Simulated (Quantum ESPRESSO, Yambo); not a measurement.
# TlCl (Pm-3m): Bethe-Salpeter spectra with Yambo, part 3 of 3

Aim: the absorption spectrum of TlCl (Pm-3m) with electron-hole interaction, and what each part of the kernel does.

Quantum ESPRESSO 7.5 and Yambo 5.3.0; PBE and many-body steps on it, plane waves. Known limits of the many-body steps: not at the basis limit; exchange with frozen shells missing; no spin-orbit coupling; coarse k mesh; bindings not settled in the k mesh.

So far. Step 10 (Finite momentum (q 3)): The lowest state lies at 3.894 eV.

The database entry behind the starting cell differs from later determinations by our own check (0.1 to 0.3 % short, probably kX units), so it need not match the best structure at ambient conditions.

### 12. Negative scissors

Level of this step: Bethe-Salpeter equation on PBE with a scissors shift, plane waves, norm-conserving pseudopotentials (Yambo).

The input, bse10.in:

```
optics
bss
bse
em1s
dipoles
rim_cut
RandQpts= 1000000
RandGvec= 1 RL
Chimod= "HARTREE"
BSKmod= "SEX"
BSEmod= "resonant"
BSSmod= "d"
BSENGexx= 30 Ry
BSENGBlk= 6 Ry
% BSEQptR
 1 | 1 |
%
% BSEBands
 8 | 16 |
%
% BEnRange
 0 | 6 | eV
%
% BDmRange
 0.1 | 0.1 | eV
%
BEnSteps= 121
% BLongDir
 1 | 0 | 0 |
%
% BndsRnXs
 1 | 69 |
%
NGsBlkXs= 6 Ry
% LongDrXs
 1 | 1 | 1 |
%
% KfnQP_E
 -3.0 | 1.0 | 1.0 |
%
WRbsWF
```

Started as:

```console
$ OMP_NUM_THREADS=1 mpirun -n 4 yambo -F bse10.in -J bse10,bse3_W -C bse10 > bse10.log
```

Log:

```text
 Yambo, version 5.3.0

 [02] CORE Variables Setup
 =========================

  [... cell, symmetries and grids as in the set-up ...]

  [02.05] Energies & Occupations
  ==============================

  [X] === General ===
  [X] Electronic Temperature                        :  0.000000  0.000000 [eV K]
  [X] Bosonic    Temperature                        :  0.000000  0.000000 [eV K]
  [X] Finite Temperature mode                       : no
  [X] El. density                                   :  0.35487E+24 [cm-3]
  [X] Fermi Level                                   :  5.404908 [eV]

  [X] === Gaps and Widths ===
  [X] Conduction Band Min                           :  2.082771 [eV]
  [X] Valence Band Max                              :  0.000000 [eV]
  [X] Filled Bands                                  :  10
  [X] Empty Bands                                   :   11  137
  [X] Direct Gap                                    :  2.082771 [eV]
  [X] Direct Gap localized at k                     :  3
  [X] Indirect Gap                                  :  2.082771 [eV]
  [X] Indirect Gap between kpts                     :  3  3
  [X] Last valence band width                       :  2.013148 [eV]
  [X] 1st conduction band width                     :  5.720034 [eV]

 [03] Transferred momenta grid and indexing
 ==========================================

 IBZ Q-points                                      :  10
 BZ  Q-points                                      :   64

 K/Q-points units:
 rlu = crystal or reduced units; cc = cartesian coordinates; iku = interal k-units

 Q [ 1]         [rlu]:  0.000000  0.000000  0.000000
 Q [ 2]         [rlu]:  0.000000  0.000000  0.250000
 Q [ 3]         [rlu]:  0.000000  0.000000 -0.500000
[...]
[K+QP] Bosonic    Temperature                     :  0.000000  0.000000 [eV K]
  [K+QP] Finite Temperature mode                    : no
  [K+QP] El. density                                :  0.35487E+24 [cm-3]
  [K+QP] Fermi Level                                : -0.479246 [eV]

  [K+QP] === Gaps and Widths ===
  [K+QP] Conduction Band Min                        : -0.479246 [eV]
  [K+QP] Valence Band Max                           : -0.479246 [eV]
  [K+QP] Filled Bands                               :   9
  [K+QP] Metallic Bands                             :  10  11
  [K+QP] Empty Bands                                :   12  137

  [K+QP] === Metallic Characters ===
  [K+QP] N of el / N of met el                      :  20.00000   2.00000
  [K+QP] Average metallic occ.                      :  0.250000

  [WARNING] [K+QP] Metallic system

  Eqp @ K [ 1]
  -13.29916  -9.45181  -9.45181  -9.20635  -9.20635  -9.20635  -4.07965  -1.04345
  -1.043453 -1.043453  5.282050  5.282050  5.297504  5.297504  5.297504  9.990653
   11.39571  11.39571  11.39571  14.24490  14.24490  14.24490  14.32189  14.32189
  Eqp @ K [ 2]
[...]
Eqp @ K [ 3]
[...]
Eqp @ K [ 8]
[...]
Eqp @ K [ 9]
[...]
-1.53390  -1.53390   0.02077   0.02077   0.02077  10.32093  10.32093  10.32093
   13.94431  13.94431  14.65891  14.80327  14.80327  14.80327  19.68631  19.68631

 [06] Dipoles
 ============

  [06.01] Setup: observables and procedures
  =========================================

  [WARNING] [r,Vnl^pseudo] included in position and velocity dipoles.

  [WARNING] In case H contains other non local terms, these are neglected

 [07] Static Dielectric Matrix
 =============================

    [08.01.05.02] Main kernel loop
    ==============================

    [08.01.05.03] Wave-Function Phases
    ==================================

    [BSE] WF phases found       :  39.74537 [o/o]

   [08.01.06] BSE solver(s) @q1
   ============================

   [08.01.07] Diago Solver @q1
   ===========================

 [11] Game Over & Game summary
```

The run ended normally, though the input holds a fault or crude settings.

The fault put into this input: negative scissors.

### 13. The runs together

| run | mesh | transitions | broadening (eV) | direct gap (eV) | lowest state (eV) | binding (eV) | mesh cell's term (eV) | tallest peak (eV) | height |
| --- | --- | --- | --- | --- | --- | --- | --- | --- | --- |
| excitons | 4×4×4 | 1536 | 0.1 | 3.277 | 2.870 | 0.406 | 0.483 | 5.15 | 34.9 |
| levels from G0W0 | 4×4×4 | 1536 | 0.1 | 3.277 | 2.871 | 0.406 | 0.483 | 5.25 | 35.4 |
| triplet (no exchange term) | 4×4×4 | 1536 | 0.1 | 3.277 | 2.837 | 0.439 | 0.483 | - | - |
| beyond Tamm-Dancoff | 4×4×4 | 1536 | 0.1 | 3.277 | 2.866 | 0.410 | 0.483 | 5.10 | 31.7 |
| finite momentum (q 2) | 4×4×4 | 1152 | 0.1 | - | 3.867 | - | - | 5.65 | 16.1 |
| finite momentum (q 3) | 4×4×4 | 1152 | 0.1 | - | 3.894 | - | - | 5.00 | 5.51 |
| RPA with local fields (no direct term) | 4×4×4 | 1536 | 0.1 | 3.277 | - | - | - | 6.55 | 18.3 |

### 14. What came out

```
excitons                               : lowest state 2.870 eV (not settled in the k mesh)
levels from G0W0                       : lowest state 2.871 eV (not settled in the k mesh)
triplet (no exchange term)             : lowest state 2.837 eV (not settled in the k mesh)
beyond Tamm-Dancoff                    : lowest state 2.866 eV (not settled in the k mesh)
finite momentum (q 2)                  : lowest state 3.867 eV (not settled in the k mesh)
finite momentum (q 3)                  : lowest state 3.894 eV (not settled in the k mesh)
RPA with local fields (no direct term) : tallest peak 6.5 eV
```

In words: On the 4×4×4 mesh the lowest exciton lies at 2.870 eV, 0.406 eV below the direct gap; one cell of the mesh carries a screened Coulomb term of 0.48 eV, so this binding is not shown settled. Levels from G0W0, against «excitons (4×4×4)»: the lowest state stays within 0.01 eV (keys changed: BEnSteps, BEnRange and KfnQP_E). Triplet (no exchange term), against «excitons (4×4×4)»: the lowest state moves by −0.033 eV (keys changed: BSENGexx, BEnSteps and BEnRange). Triplets are dark. Beyond Tamm-Dancoff, against «excitons (4×4×4)»: the lowest state stays within 0.01 eV (keys changed: BSEmod, BEnSteps and BEnRange). Finite momentum (q 2), against «excitons (4×4×4)»: the lowest state moves by +0.997 eV (keys changed: BSEBands, BSEQptR, BEnSteps, BEnRange and the band window). Finite momentum (q 3), against «excitons (4×4×4)»: the lowest state moves by +1.024 eV (keys changed: BSEBands, BSEQptR, BEnSteps, BEnRange and the band window). RPA with local fields (no direct term), against «excitons (4×4×4)»: the tallest peak goes from 5.15 eV to 6.55 eV (keys changed: BSKmod, BSSmod and BSHayTrs). A rigid shift treats all transitions alike. In the G0W0 table the openings from the upper filled bands to the empty bands at the same k run from +1.13 to +2.20 eV (median +1.56), where the shift is +1.19 eV, so peaks stand off by such differences. Lines within a few meV of each other can be one level split by numerical noise, or distinct levels. Screening is static and electronic alone, and only transitions inside the band window count. The 4×4×4 mesh is coarse for this cell, which bears on the long-range parts of exchange and screening. Where an edge is built on 6p states of lead, bismuth or thallium, scalar-relativistic gaps usually stand too wide, by a few tenths to over one eV. The norm-conserving file of at least one element keeps a d shell over frozen s and p shells of the same row. Exchange with those shells is missing from the self-energy, an error of 0.3 to 0.9 eV in cases checked, whose sign depends on which edge lies on those atoms. The many-body steps are scalar-relativistic: spin-orbit coupling is not in them.

[Paths, hosts, dates, memory and timing lines, banners, echoed tables and standing remarks are left out of the program output.]

[Logs are printed without paths, hosts, clocks, repeated set-up lines and the standing remarks that a program may print on its own settings, such as how far it seeks lower states.]

[Runs of the session that timed out or met a known fault of the program may be left out.]

[Hosts, paths, dates, database ids (printed as entryN), source tags and the programs' standing remarks are cut or masked in the printed files.]
